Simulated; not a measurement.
# CdSe: band edges against volume, part 2 of 3

How does the volume move the gap of CdSe? The cell was relaxed beforehand at this level; its volume lies 6.3 % under that of the starting entry.

DFT LDA, scalar-relativistic, plane waves, PAW.

So far, gap on the ground-state mesh (eV): step 2 (tighter thresholds) 0.405; step 3 (another volume, V/V0 1.06) 0.289.

## Step 5: Curvature at the band edges, V/V0 1.06

Central differences along 13 directions give the curvature at each extremum. Two step lengths are used, which the caption names.

Contents of input.yaml:

```yaml
crystal:
  lattice:
    - [0.0, 3.0628158903, 3.0628158903]
    - [3.0628158903, 0.0, 3.0628158903]
    - [3.0628158903, 3.0628158903, 0.0]
  atoms:
    - { symbol: Cd, position: [0.0, 0.0, 0.0] }
    - { symbol: Se, position: [0.25, 0.25, 0.25] }
kpoints:
  mp_grid: { grid: [10, 10, 10] }
hamiltonian:
  xc: lda
scf:
  occupations: { method: gaussian, width: 0.01 }
  n_extra_bands: 8
output:
  eigenvalues: true
  eigenstates:
    kpoints:
      - [0.0, 0.0, 0.0]
      - [0.0, 0.003899698, 0.003899698]
      - [0.003899698, 0.0, 0.003899698]
      - [0.003899698, 0.003899698, 0.0]
      - [0.002757503, 0.002757503, 0.005515006]
      - [-0.002757503, 0.002757503, 0.0]
      - [0.002757503, 0.005515006, 0.002757503]
      - [-0.002757503, 0.0, 0.002757503]
      [... 98 more points cut here ...]
checkpoint:
  read: start.run
  write: ck
  compress: false
  write_wavefunctions: false
  write_every: 100000
```

Started as:

```bash
> dft run input.yaml --threads 4 --pin off --max-ram 8192MiB --backend cpu --events-out ev --progress --plain --runs-dir out
```

Numbers of over 12 decimals in the logs are rounded to 6 here.

Output:

```text
[...]
Crystal: 2 atoms, lattice volume = 57.464 Å³
Basis set: ecut = 420 eV, 1139 PW (Γ)
Bands: 26, of which v1, the nominal top of the filled ones, is band 18 counted from 1 (17 counted from 0)
Symmetry: 24 space group operations
[...]
k-points: 47 of 1000 (time reversal used)
[...]
SCF iter   2: F=-13502.205971 eV  HF=-13502.205971 eV  |F-HF|=1.18e-9  |Δ(HF+E_count)|=   1.05e-8  Δρ=3.17e-6  dr2=3.77e-9  ethr=4.29e-11  ⟨swp⟩=4.0  Hψ=3425  notcnv=0
SCF 1 converged in 2 iterations: F = -13502.205971 eV  dr2 = 3.77e-9
[...]
SCF converged after 2 iterations
Free energy (F): -13502.205971 eV
[...]
Internal energy: -13502.205971 eV  (E = F + TS)
E sigma→0 (E₀):  -13502.205971 eV
Fermi energy:    6.994911 eV
[...]
--- Band table (eV; the first three rows and the last of 47) ---
  k-point 0: bands = [... 14 lower, -0.6499, 6.8504, 6.8504, 6.8504, 7.1390, 12.6589, 12.6589, 12.6589, ... 4 higher]
  k-point 1: bands = [... 14 lower, -0.6506, 5.8557, 6.7698, 6.7698, 8.0071, 12.4700, 12.7918, 12.7918, ... 4 higher]
  k-point 2: bands = [... 14 lower, -0.6503, 4.7070, 6.5721, 6.5721, 8.7114, 12.4092, 13.0657, 13.0657, ... 4 higher]
  k-point 46: bands = [... 14 lower, -0.2102, 2.8678, 4.6953, 4.7152, 11.4848, 11.5027, 13.6023, 14.4312, ... 4 higher]
```

Wall time 3 s (4 threads of Arm Neoverse V2, shared host); peak memory 0.39 GiB; 11 s of CPU time.

Numbers from this step:

| Item | Value |
| --- | --- |
| gap | 0.2886 eV |
| least direct gap at the extrema | 0.2886 eV |

Principal masses from central differences at 0.008 and 0.03 1/Å; none where several bands meet, where no mass tensor could be fitted or where the gap at the point is too small for a parabola. Band extrema:

```csv
band,point,k1,k2,k3,valleys in the zone,degeneracy,E - E_VBM (eV),direct gap there (eV),m1 (m_e),m2 (m_e),m3 (m_e),DOS mass of one valley (m_e),conductivity mass (m_e),non-parabolicity (1/eV)
conduction,Γ,0,0,0,1,1,0.2886,0.2886,0.0307,0.0307,0.0307,0.0307,0.0307,3.1
valence,Γ,0,0,0,1,3,0,0.2886,-,-,-,-,-,-
```

Cartesian directions of the cell. Directional masses, by row:

```csv
band,point,branch from the edge,offset from the edge (eV),m along 100 (m_e),m along 010 (m_e),m along 001 (m_e),m along 110 (m_e),m along 101 (m_e),m along 011 (m_e),m along 111 (m_e)
conduction,Γ,1,0,0.0307,0.0307,0.0307,0.0307,0.0307,0.0307,0.0307
valence,Γ,1,0,0.678,0.678,0.678,3.1,3.1,3.1,1.42
valence,Γ,2,0,0.678,0.678,0.678,0.677,0.677,0.677,1.42
valence,Γ,3,0,0.0312,0.0312,0.0312,0.0301,0.0301,0.0301,0.0298
```

Band alignment, in eV, zero at the valence-band maximum:

```csv
,energy (eV)
conduction Γ,0.29
valence Γ,0.00
valence Γ,0.00
valence Γ,0.00
```

At V/V0 = 1.06 the gap is 0.29 eV, from Γ to Γ.

## Step 6: Another volume, V/V0 1.03

The next volume of the series.

The cell differs from the one that the last finished run ended in (a 4.331 → 4.290 Å, b 4.331 → 4.290 Å, c 4.331 → 4.290 Å).

Contents of input.yaml:

```yaml
crystal:
  lattice:
    - [0.0, 3.0336444427, 3.0336444427]
    - [3.0336444427, 0.0, 3.0336444427]
    - [3.0336444427, 3.0336444427, 0.0]
  atoms:
    - { symbol: Cd, position: [0.0, 0.0, 0.0] }
    - { symbol: Se, position: [0.25, 0.25, 0.25] }
kpoints:
  mp_grid: { grid: [10, 10, 10] }
hamiltonian:
  xc: lda
scf:
  occupations: { method: gaussian, width: 0.02 }
output:
  forces: true
  stress: true
  eigenvalues: true
```

Output:

```text
[...]
Crystal: 2 atoms, lattice volume = 55.837 Å³
Basis set: ecut = 420 eV, 1067 PW (Γ)
Bands: 22, of which v1, the nominal top of the filled ones, is band 18 counted from 1 (17 counted from 0)
Symmetry: 24 space group operations
[...]
k-points: 47 of 1000 (time reversal used)
[...]
--- Band table (eV; the first three rows and the last of 47) ---
  k-point 0: bands = [... 14 lower, -0.3049, 7.2626, 7.2626, 7.2626, 7.6085, 13.0738, 13.0738, 13.0738]
  k-point 1: bands = [... 14 lower, -0.3058, 6.2596, 7.1771, 7.1771, 8.4728, 12.8913, 13.2120, 13.2120]
  k-point 2: bands = [... 14 lower, -0.3055, 5.0705, 6.9681, 6.9681, 9.1795, 12.8517, 13.4954, 13.4954]
  k-point 46: bands = [... 14 lower, 0.1719, 3.1464, 5.0029, 5.0070, 11.8924, 12.0218, 14.0803, 14.8672]
[key lines of the parts left out:]
SCF converged after 6 iterations
Free energy (F): -13502.229265 eV
Fermi energy:    7.436177 eV
P = ⅓ Tr σ = -1.6034 GPa (-16.034 kbar)
```

Run time: 1 s. Hardware: 4 threads; peak memory 0.38 GiB.

The run ends at a pressure of -1.60 GPa.

## Step 7: Bands over the whole zone, V/V0 1.03

input.yaml, the sections that differ from step 6:

```yaml
kpoints:
  mp_grid: { grid: [10, 10, 10] }
  band_path:
    path:
      - [[0.0, 0.0, 0.0], [-0.5, -0.5, 0.0], [-0.375, -0.375, 0.25]]
      - [[-0.375, 0.0, 0.375], [0.0, 0.0, 0.0], [0.0, 0.0, 0.5], [-0.5, -0.25, 0.25], [-0.5, -0.5, 0.0]]
    npoints: 8
scf:
  occupations: { method: gaussian, width: 0.01 }
  n_extra_bands: 8
output:
  eigenvalues: true
  boltztrap: { nscf_kmesh: [14, 14, 14] }
checkpoint:
  read: start.run
  write: ck
  compress: false
  write_wavefunctions: false
  write_every: 100000
# crystal, hamiltonian: as in step 6
```

Output:

```text
[...]
Crystal: 2 atoms, lattice volume = 55.837 Å³
Basis set: ecut = 420 eV, 1067 PW (Γ)
Bands: 26, of which v1, the nominal top of the filled ones, is band 18 counted from 1 (17 counted from 0)
Symmetry: 24 space group operations
[...]
k-points: 47 of 1000 (time reversal used)
[...]
--- Band table (eV; the first three rows and the last of 47) ---
  k-point 0: bands = [... 14 lower, -0.3049, 7.2626, 7.2626, 7.2626, 7.6085, 13.0738, 13.0738, 13.0738, ... 4 higher]
  k-point 1: bands = [... 14 lower, -0.3058, 6.2596, 7.1771, 7.1771, 8.4727, 12.8912, 13.2120, 13.2120, ... 4 higher]
  k-point 2: bands = [... 14 lower, -0.3055, 5.0705, 6.9681, 6.9681, 9.1795, 12.8516, 13.4954, 13.4954, ... 4 higher]
  k-point 46: bands = [... 14 lower, 0.1719, 3.1463, 5.0029, 5.0070, 11.8924, 12.0218, 14.0803, 14.8672, ... 4 higher]
[key lines of the parts left out:]
SCF converged after 2 iterations
Free energy (F): -13502.229265 eV
Fermi energy:    7.435685 eV
```

Elapsed: 3.4 s, on 4 threads; peak memory 0.38 GiB; 12 s of CPU time.

## Step 8: Curvature at the band edges, V/V0 1.03

input.yaml, the sections that differ from step 7:

```yaml
kpoints:
  mp_grid: { grid: [10, 10, 10] }
output:
  eigenvalues: true
  eigenstates:
    kpoints:
      - [0.0, 0.0, 0.0]
      - [0.0, 0.003862556, 0.003862556]
      - [0.003862556, 0.0, 0.003862556]
      - [0.003862556, 0.003862556, 0.0]
      - [0.00273124, 0.00273124, 0.005462479]
      - [-0.00273124, 0.00273124, 0.0]
      - [0.00273124, 0.005462479, 0.00273124]
      - [-0.00273124, 0.0, 0.00273124]
      [... 98 more points cut here ...]
# crystal, hamiltonian, scf, checkpoint: as in step 7
```

Output:

```text
[...]
Crystal: 2 atoms, lattice volume = 55.837 Å³
Basis set: ecut = 420 eV, 1067 PW (Γ)
Bands: 26, of which v1, the nominal top of the filled ones, is band 18 counted from 1 (17 counted from 0)
Symmetry: 24 space group operations
[...]
k-points: 47 of 1000 (time reversal used)
[...]
--- Band table (eV; the first three rows and the last of 47) ---
  k-point 0: bands = [... 14 lower, -0.3049, 7.2626, 7.2626, 7.2626, 7.6085, 13.0738, 13.0738, 13.0738, ... 4 higher]
  k-point 1: bands = [... 14 lower, -0.3058, 6.2596, 7.1771, 7.1771, 8.4727, 12.8912, 13.2120, 13.2120, ... 4 higher]
  k-point 2: bands = [... 14 lower, -0.3055, 5.0705, 6.9681, 6.9681, 9.1795, 12.8516, 13.4954, 13.4954, ... 4 higher]
  k-point 46: bands = [... 14 lower, 0.1719, 3.1463, 5.0029, 5.0070, 11.8924, 12.0218, 14.0803, 14.8672, ... 4 higher]
[key lines of the parts left out:]
SCF converged after 2 iterations
Free energy (F): -13502.229265 eV
Fermi energy:    7.435685 eV
```

Run time: 2.9 s. Hardware: 4 threads; peak memory 0.38 GiB; 11 s of CPU time.

Principal masses from central differences at 0.008 and 0.03 1/Å; none where several bands meet, where no mass tensor could be fitted or where the gap at the point is too small for a parabola. Band extrema:

```csv
band,point,k1,k2,k3,valleys in the zone,degeneracy,E - E_VBM (eV),direct gap there (eV),m1 (m_e),m2 (m_e),m3 (m_e),DOS mass of one valley (m_e),conductivity mass (m_e),non-parabolicity (1/eV)
conduction,Γ,0,0,0,1,1,0.3459,0.3459,0.0356,0.0356,0.0356,0.0356,0.0356,2.7
valence,Γ,0,0,0,1,3,0,0.3459,-,-,-,-,-,-
```

At V/V0 = 1.03 the gap is 0.35 eV, from Γ to Γ, against 0.29 eV (Γ to Γ) at 1.06.

## Step 9: Another volume, V/V0 0.97

The next volume of the series.

The cell differs from the one that the last finished run ended in (a 4.290 → 4.205 Å, b 4.290 → 4.205 Å, c 4.290 → 4.205 Å).

Contents of input.yaml:

```yaml
crystal:
  lattice:
    - [0.0, 2.973556407, 2.973556407]
    - [2.973556407, 0.0, 2.973556407]
    - [2.973556407, 2.973556407, 0.0]
  atoms:
    - { symbol: Cd, position: [0.0, 0.0, 0.0] }
    - { symbol: Se, position: [0.25, 0.25, 0.25] }
kpoints:
  mp_grid: { grid: [10, 10, 10] }
hamiltonian:
  xc: lda
scf:
  occupations: { method: gaussian, width: 0.02 }
output:
  forces: true
  stress: true
  eigenvalues: true
```

Output:

```text
[...]
Crystal: 2 atoms, lattice volume = 52.585 Å³
Basis set: ecut = 420 eV, 965 PW (Γ)
Bands: 22, of which v1, the nominal top of the filled ones, is band 18 counted from 1 (17 counted from 0)
Symmetry: 24 space group operations
[...]
k-points: 47 of 1000 (time reversal used)
[...]
--- Band table (eV; the first three rows and the last of 47) ---
  k-point 0: bands = [... 14 lower, 0.4384, 8.1719, 8.1719, 8.1719, 8.6368, 13.9777, 13.9777, 13.9777]
  k-point 1: bands = [... 14 lower, 0.4373, 7.1489, 8.0755, 8.0755, 9.4934, 13.8102, 14.1278, 14.1278]
  k-point 2: bands = [... 14 lower, 0.4374, 5.8731, 7.8409, 7.8409, 10.2009, 13.8188, 14.4319, 14.4319]
  k-point 46: bands = [... 14 lower, 1.0006, 3.7597, 5.6454, 5.6809, 12.7843, 13.1436, 15.1199, 15.8258]
[key lines of the parts left out:]
SCF converged after 6 iterations
Free energy (F): -13502.228380 eV
Fermi energy:    8.404853 eV
P = ⅓ Tr σ = 1.8887 GPa (18.887 kbar)
```

Elapsed: 1 s, on 4 threads; peak memory 0.37 GiB.

The run ends at a pressure of 1.89 GPa.

## Step 10: Bands over the whole zone, V/V0 0.97

input.yaml, the sections that differ from step 9:

```yaml
kpoints:
  mp_grid: { grid: [10, 10, 10] }
  band_path:
    path:
      - [[0.0, 0.0, 0.0], [-0.5, -0.5, 0.0], [-0.375, -0.375, 0.25]]
      - [[-0.375, 0.0, 0.375], [0.0, 0.0, 0.0], [0.0, 0.0, 0.5], [-0.5, -0.25, 0.25], [-0.5, -0.5, 0.0]]
    npoints: 8
scf:
  occupations: { method: gaussian, width: 0.01 }
  n_extra_bands: 8
output:
  eigenvalues: true
  boltztrap: { nscf_kmesh: [14, 14, 14] }
checkpoint:
  read: start.run
  write: ck
  compress: false
  write_wavefunctions: false
  write_every: 100000
# crystal, hamiltonian: as in step 9
```

Output:

```text
[...]
Crystal: 2 atoms, lattice volume = 52.585 Å³
Basis set: ecut = 420 eV, 965 PW (Γ)
Bands: 26, of which v1, the nominal top of the filled ones, is band 18 counted from 1 (17 counted from 0)
Symmetry: 24 space group operations
[...]
k-points: 47 of 1000 (time reversal used)
[...]
--- Band table (eV; the first three rows and the last of 47) ---
  k-point 0: bands = [... 14 lower, 0.4383, 8.1719, 8.1719, 8.1719, 8.6368, 13.9777, 13.9777, 13.9777, ... 4 higher]
  k-point 1: bands = [... 14 lower, 0.4372, 7.1488, 8.0755, 8.0755, 9.4933, 13.8102, 14.1277, 14.1277, ... 4 higher]
  k-point 2: bands = [... 14 lower, 0.4374, 5.8730, 7.8409, 7.8409, 10.2009, 13.8188, 14.4319, 14.4319, ... 4 higher]
  k-point 46: bands = [... 14 lower, 1.0006, 3.7597, 5.6453, 5.6809, 12.7843, 13.1435, 15.1198, 15.8257, ... 4 higher]
[key lines of the parts left out:]
SCF converged after 2 iterations
Free energy (F): -13502.228380 eV
Fermi energy:    8.404446 eV
```

Elapsed: 3.2 s, on 4 threads; peak memory 0.38 GiB; 12 s of CPU time.

## Step 11: Curvature at the band edges, V/V0 0.97

input.yaml, the sections that differ from step 10:

```yaml
kpoints:
  mp_grid: { grid: [10, 10, 10] }
output:
  eigenvalues: true
  eigenstates:
    kpoints:
      - [0.0, 0.0, 0.0]
      - [0.0, 0.00378605, 0.00378605]
      - [0.00378605, 0.0, 0.00378605]
      - [0.00378605, 0.00378605, 0.0]
      - [0.002677141, 0.002677141, 0.005354283]
      - [-0.002677141, 0.002677141, 0.0]
      - [0.002677141, 0.005354283, 0.002677141]
      - [-0.002677141, 0.0, 0.002677141]
      [... 98 more points cut here ...]
# crystal, hamiltonian, scf, checkpoint: as in step 10
```

Output:

```text
[...]
Crystal: 2 atoms, lattice volume = 52.585 Å³
Basis set: ecut = 420 eV, 965 PW (Γ)
Bands: 26, of which v1, the nominal top of the filled ones, is band 18 counted from 1 (17 counted from 0)
Symmetry: 24 space group operations
[...]
k-points: 47 of 1000 (time reversal used)
[...]
--- Band table (eV; the first three rows and the last of 47) ---
  k-point 0: bands = [... 14 lower, 0.4383, 8.1719, 8.1719, 8.1719, 8.6368, 13.9777, 13.9777, 13.9777, ... 4 higher]
  k-point 1: bands = [... 14 lower, 0.4372, 7.1488, 8.0755, 8.0755, 9.4933, 13.8102, 14.1277, 14.1277, ... 4 higher]
  k-point 2: bands = [... 14 lower, 0.4374, 5.8730, 7.8409, 7.8409, 10.2009, 13.8188, 14.4319, 14.4319, ... 4 higher]
  k-point 46: bands = [... 14 lower, 1.0006, 3.7597, 5.6453, 5.6809, 12.7843, 13.1435, 15.1198, 15.8257, ... 4 higher]
[key lines of the parts left out:]
SCF converged after 2 iterations
Free energy (F): -13502.228380 eV
Fermi energy:    8.404446 eV
```

The job ended after 2.8 s (4 threads; peak memory 0.38 GiB).

Principal masses from central differences at 0.008 and 0.03 1/Å; none where several bands meet, where no mass tensor could be fitted or where the gap at the point is too small for a parabola. Band extrema:

```csv
band,point,k1,k2,k3,valleys in the zone,degeneracy,E - E_VBM (eV),direct gap there (eV),m1 (m_e),m2 (m_e),m3 (m_e),DOS mass of one valley (m_e),conductivity mass (m_e),non-parabolicity (1/eV)
conduction,Γ,0,0,0,1,1,0.4649,0.4649,0.045,0.045,0.045,0.045,0.045,2
valence,Γ,0,0,0,1,3,0,0.4649,-,-,-,-,-,-
```

At V/V0 = 0.97 the gap is 0.46 eV, from Γ to Γ, against 0.35 eV (Γ to Γ) at 1.03.

## Step 12: Another volume, V/V0 0.94

The next volume of the series.

The cell differs from the one that the last finished run ended in (a 4.205 → 4.161 Å, b 4.205 → 4.161 Å, c 4.205 → 4.161 Å).

Contents of input.yaml:

```yaml
crystal:
  lattice:
    - [0.0, 2.9425796084, 2.9425796084]
    - [2.9425796084, 0.0, 2.9425796084]
    - [2.9425796084, 2.9425796084, 0.0]
  atoms:
    - { symbol: Cd, position: [0.0, 0.0, 0.0] }
    - { symbol: Se, position: [0.25, 0.25, 0.25] }
kpoints:
  mp_grid: { grid: [10, 10, 10] }
hamiltonian:
  xc: lda
scf:
  occupations: { method: gaussian, width: 0.02 }
output:
  forces: true
  stress: true
  eigenvalues: true
```

Output:

```text
[...]
Crystal: 2 atoms, lattice volume = 50.958 Å³
Basis set: ecut = 420 eV, 965 PW (Γ)
Bands: 22, of which v1, the nominal top of the filled ones, is band 18 counted from 1 (17 counted from 0)
Symmetry: 24 space group operations
[...]
k-points: 47 of 1000 (time reversal used)
[...]
--- Band table (eV; the first three rows and the last of 47) ---
  k-point 0: bands = [... 14 lower, 0.8396, 8.6746, 8.6746, 8.6746, 9.2010, 14.4712, 14.4712, 14.4712]
  k-point 1: bands = [... 14 lower, 0.8383, 7.6396, 8.5720, 8.5720, 10.0536, 14.3128, 14.6280, 14.6280]
  k-point 2: bands = [... 14 lower, 0.8384, 6.3172, 8.3230, 8.3230, 10.7591, 14.3486, 14.9434, 14.9434]
  k-point 46: bands = [... 14 lower, 1.4511, 4.0984, 5.9954, 6.0556, 13.2736, 13.7505, 15.6863, 16.3544]
[key lines of the parts left out:]
SCF converged after 6 iterations
Free energy (F): -13502.198121 eV
Fermi energy:    8.938195 eV
P = ⅓ Tr σ = 4.1374 GPa (41.374 kbar)
```

It took 1 s on 4 threads; peak memory 0.37 GiB.

The run ends at a pressure of 4.14 GPa.

## Step 13: Bands over the whole zone, V/V0 0.94

input.yaml, the sections that differ from step 12:

```yaml
kpoints:
  mp_grid: { grid: [10, 10, 10] }
  band_path:
    path:
      - [[0.0, 0.0, 0.0], [-0.5, -0.5, 0.0], [-0.375, -0.375, 0.25]]
      - [[-0.375, 0.0, 0.375], [0.0, 0.0, 0.0], [0.0, 0.0, 0.5], [-0.5, -0.25, 0.25], [-0.5, -0.5, 0.0]]
    npoints: 8
scf:
  occupations: { method: gaussian, width: 0.01 }
  n_extra_bands: 8
output:
  eigenvalues: true
  boltztrap: { nscf_kmesh: [14, 14, 14] }
checkpoint:
  read: start.run
  write: ck
  compress: false
  write_wavefunctions: false
  write_every: 100000
# crystal, hamiltonian: as in step 12
```

Output:

```text
[...]
Crystal: 2 atoms, lattice volume = 50.958 Å³
Basis set: ecut = 420 eV, 965 PW (Γ)
Bands: 26, of which v1, the nominal top of the filled ones, is band 18 counted from 1 (17 counted from 0)
Symmetry: 24 space group operations
[...]
k-points: 47 of 1000 (time reversal used)
[...]
--- Band table (eV; the first three rows and the last of 47) ---
  k-point 0: bands = [... 14 lower, 0.8396, 8.6746, 8.6746, 8.6746, 9.2009, 14.4712, 14.4712, 14.4712, ... 4 higher]
  k-point 1: bands = [... 14 lower, 0.8383, 7.6395, 8.5720, 8.5720, 10.0535, 14.3128, 14.6279, 14.6279, ... 4 higher]
  k-point 2: bands = [... 14 lower, 0.8383, 6.3172, 8.3229, 8.3229, 10.7591, 14.3486, 14.9434, 14.9434, ... 4 higher]
  k-point 46: bands = [... 14 lower, 1.4511, 4.0984, 5.9954, 6.0555, 13.2736, 13.7504, 15.6863, 16.3544, ... 4 higher]
[key lines of the parts left out:]
SCF converged after 2 iterations
Free energy (F): -13502.198121 eV
Fermi energy:    8.937843 eV
```

Wall time 3.2 s (4 threads); peak memory 0.37 GiB.

[end of part 2 of 3]

[Launcher and loader lines and one remark on files are left out of these logs.]

[Logs are printed without paths, hosts, clocks, repeated set-up lines and the standing remarks that a program may print on its own settings, such as how far it seeks lower states.]

[Hosts, paths, dates, database ids (printed as entryN), source tags and the programs' standing remarks are cut or masked in the printed files.]
